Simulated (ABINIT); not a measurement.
**CsPbCl3 (Pm-3m): Bethe-Salpeter spectra with ABINIT**

Wanted: excitons and ε₂ of CsPbCl3 (Pm-3m), with cost.

Calculated with ABINIT 10.8.3; PBE and many-body steps on it, plane waves.

This is a report of a sequence of runs, with most program output left out.

**1. Starting point**

It takes space group Pm-3m (No. 221, cubic). Conventional cell: a = 5.605 Å, b = 5.605 Å, c = 5.605 Å, α = 90.00°, β = 90.00°, γ = 90.00°. Cs has 12 Cl at 3.96 Å nearest. Nearest to Pb lie 6 Cl at 2.80 Å. Cl has 2 Pb at 2.80 Å and 4 Cs at 3.96 Å nearest. Farther neighbours and most contacts between anions are not listed.

The cell and positions come from the Crystallography Open Database and are kept as given unless a step says otherwise. Spin-orbit coupling is left out unless a step names it.

**2. Empty states on the mesh, 2×2×2 mesh, 202 bands**

This step: ABINIT 10.8.3; DFT, PBE, plane waves, norm-conserving pseudopotentials.

The sums over transitions need many empty states on a uniform mesh; this step solves for them.

Contents of run.abi:

```
acell 3*1.0 Angstrom
rprim 
  5.605000000000 0.000000000000 0.000000000000
  0.000000000000 5.605000000000 0.000000000000
  0.000000000000 0.000000000000 5.605000000000
ntypat 3
znucl 55 82 17
natom 5
typat 1 2 3 3 3
xred 
  0.000000000000 0.000000000000 0.000000000000
  0.500000000000 0.500000000000 0.500000000000
  0.500000000000 0.500000000000 0.000000000000
  0.000000000000 0.500000000000 0.500000000000
  0.500000000000 0.000000000000 0.500000000000
pp_dirpath "pseudos"
pseudos "Cs.upf, Pb.upf, Cl.upf"
ecut 32
ngkpt 2 2 2
nshiftk 1
shiftk 0 0 0
kptopt 1
chksymbreak 0
iscf -2
irdden 1
istwfk *1
nband 202
nbdbuf 18
tolwfr 1e-09
nstep 60
prtvol 0
indata_prefix "in"
outdata_prefix "out"
tmpdata_prefix "tmp"
```

Launch:

```bash
$ OMP_NUM_THREADS=1 mpirun -n 4 abinit run.abi > log
```

Run time: 1.9 min. Hardware: 4 MPI ranks of Arm Neoverse V2, shared host; peak memory 0.54 GiB; 7.7 min of CPU time.

Numbers from this step:

```
gap                                                           : 1.932 eV
k of the valence top                                          : 0.5, 0.5, 0.5
k of the conduction bottom                                    : 0.5, 0.5, 0.5
least direct gap                                              : 1.932 eV
k points computed                                             : 4
lowest point of the top converged band, above the valence top : 46.75 eV
```

On this mesh the gap is 1.932 eV.

The density comes from a self-consistent run that is not shown.

**3. Screening, 2×2×2 mesh, 184 bands, screening to 119.7 eV**

The RPA dielectric matrix is built and inverted for each q.

This step: RPA screening on PBE, plane waves, norm-conserving pseudopotentials.

Changes to run.abi since step 2:

```diff
@@ -23,10 +23,11 @@
 chksymbreak 0
-iscf -2
-irdden 1
 istwfk *1
-nband 202
-nbdbuf 18
-tolwfr 1e-09
-nstep 60
-prtvol 0
+occopt 1
+irdwfk 1
+optdriver 3
+nband 184
+ecuteps 4.4
+inclvkb 2
+awtr 1
+symchi 1
 indata_prefix "in"
```

The job ended after 81 s (4 MPI ranks; peak memory 2 GiB; 5.4 min of CPU time).

This step gave:

```
ε∞ with local fields, on this mesh, along the program's q direction : 7.218
the same without local fields                                       : 8.216
plasma frequency                                                    : 20.18 eV
plane waves in the screening matrix                                 : 515
```

Local fields lower ε∞ by 12 %. On a Γ-centred mesh this coarse the value itself is usually too large, while a short band sum pulls it down.

**4. Self-energy, 2×2×2 mesh, 184 bands, screening to 119.7 eV**

The self-energy is evaluated for the states that the input lists, and the levels follow from it, in one-shot runs by the linearised quasiparticle equation.

This step: G0W0 on PBE, plane waves, norm-conserving pseudopotentials.

Changes to run.abi since step 3:

```diff
@@ -26,8 +26,17 @@
 irdwfk 1
-optdriver 3
+optdriver 4
 nband 184
+gwcalctyp 0
+ecutsigx 32
+symsigma 1
+nkptgw 2
+kptgw 
+  0.5000000000 0.5000000000 0.5000000000
+  0.0000000000 0.0000000000 0.0000000000
+bdgw 
+  23 29
+  24 29
 ecuteps 4.4
-inclvkb 2
-awtr 1
-symchi 1
+irdscr 1
+ppmodel 1
 indata_prefix "in"
```

The job ended after 33 s (4 MPI ranks; peak memory 1.7 GiB).

This step gave:

```
G0W0 gap on the points computed              : 3.188 eV
starting gap on the mesh                     : 1.932 eV
k of the valence top                         : 0.5, 0.5, 0.5
k of the conduction bottom                   : 0.5, 0.5, 0.5
least direct G0W0 gap on the computed points : 3.188 eV
```

The gap on the mesh goes from 1.93 eV to 3.19 eV, a correction of +1.26 eV.

The gap opens by 1.256 eV; the next steps shift the empty bands rigidly by 1.256 eV.

**5. Excitons**

Optical absorption needs the electron-hole interaction, solved here in a basis of vertical transitions on the mesh.

This step: Bethe-Salpeter equation on PBE with a scissors shift, plane waves, norm-conserving pseudopotentials.

Changes to run.abi since step 4:

```diff
@@ -26,17 +26,17 @@
 irdwfk 1
-optdriver 4
-nband 184
-gwcalctyp 0
-ecutsigx 32
-symsigma 1
-nkptgw 2
-kptgw 
-  0.5000000000 0.5000000000 0.5000000000
-  0.0000000000 0.0000000000 0.0000000000
-bdgw 
-  23 29
-  24 29
-ecuteps 4.4
+optdriver 99
+bs_calctype 1
+mbpt_sciss 1.256 eV
+bs_loband 18
+nband 36
+bs_exchange_term 1
+bs_coulomb_term 11
+bs_coupling 0
+bs_algorithm 1
+bs_freq_mesh 0 9 0.05 eV
+zcut 0.15 eV
+ecuteps 4
+ecutwfn 16
+inclvkb 2
 irdscr 1
-ppmodel 1
 indata_prefix "in"
```

The job ended after 30 s (4 MPI ranks; peak memory 0.61 GiB).

Numbers from this step:

| Quantity | Value |
| --- | --- |
| direct gap of the transition levels | 3.188 eV |
| transitions in the window | 720 |
| first strong exciton (over a fiftieth of the strongest listed) | 2.582 eV |
| lowest state | 2.582 eV |
| binding of the lowest state below the direct gap | 0.6057 eV |
| Coulomb term of one mesh cell | 0.5054 eV |

The binding is 1.2 times the screened Coulomb term of one mesh cell (0.51 eV), so it is not shown settled.

The lowest state lies at 2.582 eV, 0.606 eV under the direct gap.

Lines within 3 meV are set at the lowest of them, and the highest group, which the list may cut short, is left out. Lines of the exciton spectrum (strongest = 100):

| position (eV) | lines merged | oscillator strength, relative |
| --- | --- | --- |
| 2.582 | 3 | 100 |
| 3.910 | 3 | 58 |
| 4.167 | 3 | 0.0 |
| 4.750 | 3 | 0.0 |
| 4.755 | 3 | 11 |

The ε₂ has structure finer than the step of the table below, so its rows give means over 0.25 eV, whole bins alone (the curve runs from 0 to 9 eV). Peaks (eV: height): BSE 2.600: 30.1, 3.900: 18, 5.100: 8.44; no electron-hole interaction 3.200: 16.0, 4.600: 18.6, 5.950: 16.5, 6.550: 8.48; Kohn-Sham, no shift 1.950: 15.8, 3.350: 18.5, 4.700: 16.6, 5.300: 8.41, 8.250: 3.94.

Mean over the three Cartesian directions of q; broadening 0.15 eV; transition window only. Limits: finite bands, cutoff and mesh; no spin-orbit coupling; coarse k mesh; exciton not shown settled in the k mesh. The ε₂ by photon energy; means over each step:

| photon energy (eV) | BSE | no electron-hole interaction | Kohn-Sham, no shift |
| --- | --- | --- | --- |
| 0.25 | 0.0497 | 0.0184 | 0.068 |
| 0.50 | 0.105 | 0.0379 | 0.148 |
| 0.75 | 0.171 | 0.0596 | 0.260 |
| 1.00 | 0.261 | 0.0854 | 0.445 |
| 1.25 | 0.393 | 0.118 | 0.831 |
| 1.50 | 0.612 | 0.161 | 1.96 |
| 1.75 | 1.04 | 0.223 | 7.42 |
| 2.00 | 2.07 | 0.320 | 12.1 |
| 2.25 | 5.87 | 0.492 | 3.63 |
| 2.50 | 22.1 | 0.862 | 1.74 |
| 2.75 | 15.3 | 1.95 | 1.81 |
| 3.00 | 4.28 | 7.20 | 3.83 |
| 3.25 | 2.47 | 12.3 | 13.4 |
| 3.50 | 3.16 | 3.76 | 9.74 |
| 3.75 | 9.69 | 1.78 | 3.08 |
| 4.00 | 12.9 | 1.81 | 2.70 |
| 4.25 | 3.97 | 3.74 | 3.44 |
| 4.50 | 2.79 | 13.1 | 7.15 |
| 4.75 | 4.82 | 10.1 | 13.5 |
| 5.00 | 6.61 | 3.15 | 5.98 |
| 5.25 | 4.87 | 2.68 | 7.36 |
| 5.50 | 1.85 | 3.44 | 4.30 |
| 5.75 | 1.64 | 6.95 | 2.48 |
| 6.00 | 1.15 | 13.6 | 1.77 |
| 6.25 | 1.28 | 6.06 | 0.990 |
| 6.50 | 1.74 | 7.35 | 0.812 |
| 6.75 | 1.88 | 4.39 | 0.966 |
| 7.00 | 0.897 | 2.50 | 1.27 |
| 7.25 | 0.766 | 1.81 | 1.25 |
| 7.50 | 1.02 | 1.00 | 1.92 |
| 7.75 | 1.89 | 0.823 | 2.82 |
| 8.00 | 1.48 | 0.958 | 2.81 |
| 8.25 | 1.99 | 1.28 | 3.58 |
| 8.50 | 2.83 | 1.24 | 2.39 |
| 8.75 | 2.37 | 1.91 | 1.62 |

**6. Triplet (no exchange term)**

Changes to run.abi since step 5:

```diff
@@ -29,5 +29,5 @@
 mbpt_sciss 1.256 eV
-bs_loband 18
-nband 36
-bs_exchange_term 1
+bs_loband 20
+nband 29
+bs_exchange_term 0
 bs_coulomb_term 11
@@ -35,3 +35,3 @@
 bs_algorithm 1
-bs_freq_mesh 0 9 0.05 eV
+bs_freq_mesh 0 7 0.05 eV
 zcut 0.15 eV
```

It took 7.8 s on 4 MPI ranks; peak memory 0.55 GiB; 31 s of CPU time.

The lowest triplet lies at 2.449 eV; without spin-orbit coupling triplets are dark, so no spectrum is read.

**7. Beyond Tamm-Dancoff**

Changes to run.abi since step 6:

```diff
@@ -31,5 +31,5 @@
 nband 29
-bs_exchange_term 0
+bs_exchange_term 1
 bs_coulomb_term 11
-bs_coupling 0
+bs_coupling 1
 bs_algorithm 1
```

The job ended after 9.2 s (4 MPI ranks; peak memory 0.56 GiB; 36 s of CPU time).

Numbers from this step:

```
direct gap of the transition levels              : 3.188 eV
transitions in the window                        : 168
lowest state                                     : 2.59 eV
binding of the lowest state below the direct gap : 0.5980 eV
Coulomb term of one mesh cell                    : 0.5054 eV
```

The binding is 1.2 times the screened Coulomb term of one mesh cell (0.51 eV), so it is not shown settled.

The lowest state lies at 2.590 eV, 0.598 eV under the direct gap.

**8. Dielectric constant by perturbation theory**

ε∞ sets how strongly the crystal screens. Perturbation theory gives it with local fields and without a sum over empty bands.

This step: DFT, PBE, linear response to an electric field, plane waves, norm-conserving pseudopotentials.

Changes to run.abi since step 7:

```diff
@@ -18,25 +18,31 @@
 ecut 32
-ngkpt 2 2 2
+ngkpt 4 4 4
 nshiftk 1
-shiftk 0 0 0
-kptopt 1
+shiftk 0.5 0.5 0.5
 chksymbreak 0
+ndtset 3
+nband 26
+occopt 1
 istwfk *1
-occopt 1
-irdwfk 1
-optdriver 99
-bs_calctype 1
-mbpt_sciss 1.256 eV
-bs_loband 20
-nband 29
-bs_exchange_term 1
-bs_coulomb_term 11
-bs_coupling 1
-bs_algorithm 1
-bs_freq_mesh 0 7 0.05 eV
-zcut 0.15 eV
-ecuteps 4
-ecutwfn 16
-inclvkb 2
-irdscr 1
+nstep 60
+tolwfr1 1e-18
+iscf2 -3
+rfelfd2 2
+kptopt2 2
+getwfk2 1
+tolwfr2 1e-18
+rfelfd3 3
+kptopt3 2
+getwfk3 1
+getddk3 2
+tolvrs3 1e-08
+rfdir 1 1 1
+nqpt2 1
+nqpt3 1
+qpt 0 0 0
+prtwf3 0
+prtden 0
+optforces1 0
+optstress1 0
+kptopt1 1
 indata_prefix "in"
```

Wall time 8.7 min (4 MPI ranks); peak memory 0.88 GiB.

The field response gives a mean ε∞ of 3.43, which the model screening below takes as its input.

**9. Model screening**

This step: Bethe-Salpeter equation on PBE with a scissors shift, plane waves, norm-conserving pseudopotentials.

Changes to run.abi since step 8:

```diff
@@ -18,31 +18,28 @@
 ecut 32
-ngkpt 4 4 4
+ngkpt 2 2 2
 nshiftk 1
-shiftk 0.5 0.5 0.5
+shiftk 0 0 0
+kptopt 1
 chksymbreak 0
-ndtset 3
-nband 26
+istwfk *1
 occopt 1
-istwfk *1
-nstep 60
-tolwfr1 1e-18
-iscf2 -3
-rfelfd2 2
-kptopt2 2
-getwfk2 1
-tolwfr2 1e-18
-rfelfd3 3
-kptopt3 2
-getwfk3 1
-getddk3 2
-tolvrs3 1e-08
-rfdir 1 1 1
-nqpt2 1
-nqpt3 1
-qpt 0 0 0
-prtwf3 0
-prtden 0
-optforces1 0
-optstress1 0
-kptopt1 1
+irdwfk 1
+optdriver 99
+bs_calctype 1
+mbpt_sciss 1.256 eV
+bs_loband 18
+nband 36
+bs_exchange_term 1
+bs_coulomb_term 21
+bs_coupling 0
+bs_algorithm 2
+bs_freq_mesh 0 9 0.05 eV
+zcut 0.15 eV
+ecuteps 4
+ecutwfn 16
+inclvkb 2
+mdf_epsinf 3.43
+irdden 1
+bs_haydock_niter 300
+bs_haydock_tol -0.02 0
 indata_prefix "in"
```

Elapsed: 35 s, on 4 MPI ranks; peak memory 0.55 GiB.

Numbers from this step:

```yaml
direct_gap_of_the_transition_levels: 3.188 eV
transitions_in_the_window: 720
coulomb_term_of_one_mesh_cell: 1.063 eV
```

**10. Empty states on the mesh, 4×4×4 mesh, 43 bands**

This step: DFT, PBE, plane waves, norm-conserving pseudopotentials.

Changes to run.abi since step 9:

```diff
@@ -18,28 +18,15 @@
 ecut 32
-ngkpt 2 2 2
+ngkpt 4 4 4
 nshiftk 1
-shiftk 0 0 0
-kptopt 1
+shiftk 0.11 0.21 0.31
+kptopt 3
 chksymbreak 0
+iscf -2
+irdden 1
 istwfk *1
-occopt 1
-irdwfk 1
-optdriver 99
-bs_calctype 1
-mbpt_sciss 1.256 eV
-bs_loband 18
-nband 36
-bs_exchange_term 1
-bs_coulomb_term 21
-bs_coupling 0
-bs_algorithm 2
-bs_freq_mesh 0 9 0.05 eV
-zcut 0.15 eV
-ecuteps 4
-ecutwfn 16
-inclvkb 2
-mdf_epsinf 3.43
-irdden 1
-bs_haydock_niter 300
-bs_haydock_tol -0.02 0
+nband 43
+nbdbuf 4
+tolwfr 1e-09
+nstep 60
+prtvol 0
 indata_prefix "in"
```

Elapsed: 4.4 min, on 4 MPI ranks; peak memory 0.75 GiB.

Numbers from this step:

| Item | Value |
| --- | --- |
| gap | 2.230 eV |
| k of the valence top | -0.4725, -0.4475, -0.4225 |
| k of the conduction bottom | -0.4725, -0.4475, -0.4225 |
| least direct gap | 2.230 eV |
| k points computed | 64 |
| lowest point of the top converged band, above the valence top | 8.003 eV |

On this mesh the gap is 2.230 eV.

**11. Denser, shifted k mesh (4×4×4)**

This step: Bethe-Salpeter equation on PBE with a scissors shift, plane waves, norm-conserving pseudopotentials.

Changes to run.abi since step 10:

```diff
@@ -23,10 +23,23 @@
 chksymbreak 0
-iscf -2
+istwfk *1
+occopt 1
+irdwfk 1
+optdriver 99
+bs_calctype 1
+mbpt_sciss 1.256 eV
+bs_loband 18
+nband 36
+bs_exchange_term 1
+bs_coulomb_term 21
+bs_coupling 0
+bs_algorithm 2
+bs_freq_mesh 0 9 0.05 eV
+zcut 0.15 eV
+ecuteps 3
+ecutwfn 16
+inclvkb 2
+mdf_epsinf 3.43
 irdden 1
-istwfk *1
-nband 43
-nbdbuf 4
-tolwfr 1e-09
-nstep 60
-prtvol 0
+bs_haydock_niter 300
+bs_haydock_tol -0.02 0
 indata_prefix "in"
```

It took 17 min on 4 MPI ranks; peak memory 2.6 GiB; 69 min of CPU time.

This step gave:

```
direct gap of the transition levels : 3.486 eV
transitions in the window           : 5760
Coulomb term of one mesh cell       : 0.5313 eV
```

Mean over the three Cartesian directions of q; broadening 0.15 eV; transition window only. Limits: finite bands, cutoff and mesh; no spin-orbit coupling; exciton not shown settled in the k mesh. Table of ε₂ by photon energy; read off at these points:

| photon energy (eV) | BSE | no electron-hole interaction | Kohn-Sham, no shift |
| --- | --- | --- | --- |
| 0.00 | 0 | 0 | 0 |
| 0.20 | 0.00813 | 0.0036 | 0.00893 |
| 0.40 | 0.0166 | 0.0073 | 0.0182 |
| 0.60 | 0.0256 | 0.0111 | 0.0285 |
| 0.80 | 0.0357 | 0.0152 | 0.0403 |
| 1.00 | 0.0471 | 0.0196 | 0.0546 |
| 1.20 | 0.0609 | 0.0245 | 0.0732 |
| 1.40 | 0.0780 | 0.0300 | 0.0992 |
| 1.60 | 0.1000 | 0.0364 | 0.140 |
| 1.80 | 0.130 | 0.0441 | 0.217 |
| 2.00 | 0.174 | 0.0534 | 0.416 |
| 2.20 | 0.244 | 0.0652 | 1.07 |
| 2.40 | 0.375 | 0.0809 | 1.12 |
| 2.60 | 0.679 | 0.103 | 1.30 |
| 2.80 | 1.72 | 0.137 | 1.57 |
| 3.00 | 3.31 | 0.199 | 1.90 |
| 3.20 | 2.71 | 0.344 | 3.11 |
| 3.40 | 3.57 | 0.840 | 3.29 |
| 3.60 | 3.97 | 1.20 | 3.15 |
| 3.80 | 5.65 | 1.16 | 2.99 |
| 3.85 | 5.78 | 1.29 | 2.95 |
| 4.00 | 4.58 | 1.56 | 3.17 |
| 4.20 | 3.50 | 1.72 | 3.39 |
| 4.40 | 3.49 | 2.71 | 3.66 |
| 4.60 | 3.21 | 3.32 | 3.33 |
| 4.80 | 4.05 | 3.15 | 3.21 |
| 4.90 | 4.31 | 3.19 | 3.02 |
| 5.00 | 3.98 | 3.09 | 2.97 |
| 5.20 | 2.97 | 3.08 | 2.98 |
| 5.40 | 2.89 | 3.25 | 2.94 |
| 5.60 | 2.35 | 3.62 | 2.52 |
| 5.65 | 2.23 | 3.66 | 2.46 |
| 5.80 | 2.05 | 3.33 | 2.32 |
| 6.00 | 1.97 | 3.32 | 2.29 |
| 6.20 | 1.66 | 3.00 | 2.36 |
| 6.40 | 1.75 | 2.89 | 2.37 |
| 6.60 | 2.21 | 3.02 | 2.28 |
| 6.80 | 1.89 | 2.61 | 2.19 |
| 7.00 | 2.04 | 2.39 | 2.17 |
| 7.20 | 1.76 | 2.28 | 2.11 |
| 7.40 | 1.76 | 2.34 | 2.13 |
| 7.60 | 2.31 | 2.36 | 2.36 |
| 7.80 | 1.88 | 2.32 | 2.81 |
| 8.00 | 1.91 | 2.21 | 3.23 |
| 8.05 | 1.91 | 2.19 | 3.24 |
| 8.20 | 2.01 | 2.17 | 3.06 |
| 8.40 | 2.53 | 2.11 | 2.82 |
| 8.60 | 2.07 | 2.13 | 2.45 |
| 8.80 | 2.00 | 2.27 | 2.16 |
| 9.00 | 1.93 | 2.64 | 1.97 |

**12. Empty states on the mesh, 4×4×4 mesh, 43 bands**

This step: DFT, PBE, plane waves, norm-conserving pseudopotentials.

Changes to run.abi since step 11:

```diff
@@ -23,23 +23,10 @@
 chksymbreak 0
+iscf -2
+irdden 1
 istwfk *1
-occopt 1
-irdwfk 1
-optdriver 99
-bs_calctype 1
-mbpt_sciss 1.256 eV
-bs_loband 18
-nband 36
-bs_exchange_term 1
-bs_coulomb_term 21
-bs_coupling 0
-bs_algorithm 2
-bs_freq_mesh 0 9 0.05 eV
-zcut 0.15 eV
-ecuteps 3
-ecutwfn 16
-inclvkb 2
-mdf_epsinf 3.43
-irdden 1
-bs_haydock_niter 300
-bs_haydock_tol -0.02 0
+nband 43
+nbdbuf 4
+tolwfr 1e-09
+nstep 60
+prtvol 0
 indata_prefix "in"
```

The job ended after 4.4 min (4 MPI ranks; peak memory 0.75 GiB).

This step gave:

* gap: 2.230 eV
* k of the valence top: -0.4725, -0.4475, -0.4225
* k of the conduction bottom: -0.4725, -0.4475, -0.4225
* least direct gap: 2.230 eV
* k points computed: 64
* lowest point of the top converged band, above the valence top: 8.003 eV

On this mesh the gap is 2.230 eV.

(Part 1 of 2 ends here.)

[Paths, hosts, dates, memory and timing lines, banners, echoed tables and standing remarks are left out of the program output.]

[Logs are printed without paths, hosts, clocks, repeated set-up lines and the standing remarks that a program may print on its own settings, such as how far it seeks lower states.]

[Runs of the session that timed out or met a known fault of the program may be left out.]

[Hosts, paths, dates, database ids (printed as entryN), source tags and the programs' standing remarks are cut or masked in the printed files.]

[G0W0 gaps are taken among the corrected bands and points alone; a level outside them can change the order at an edge.]

[Where the unnamed code stands beside ABINIT at settings called matched, ABINIT's density can come from a denser mesh and the files from another edition; pairs whose starting gaps differed by over 0.03 eV were left out, so agreement reads better than it is.]
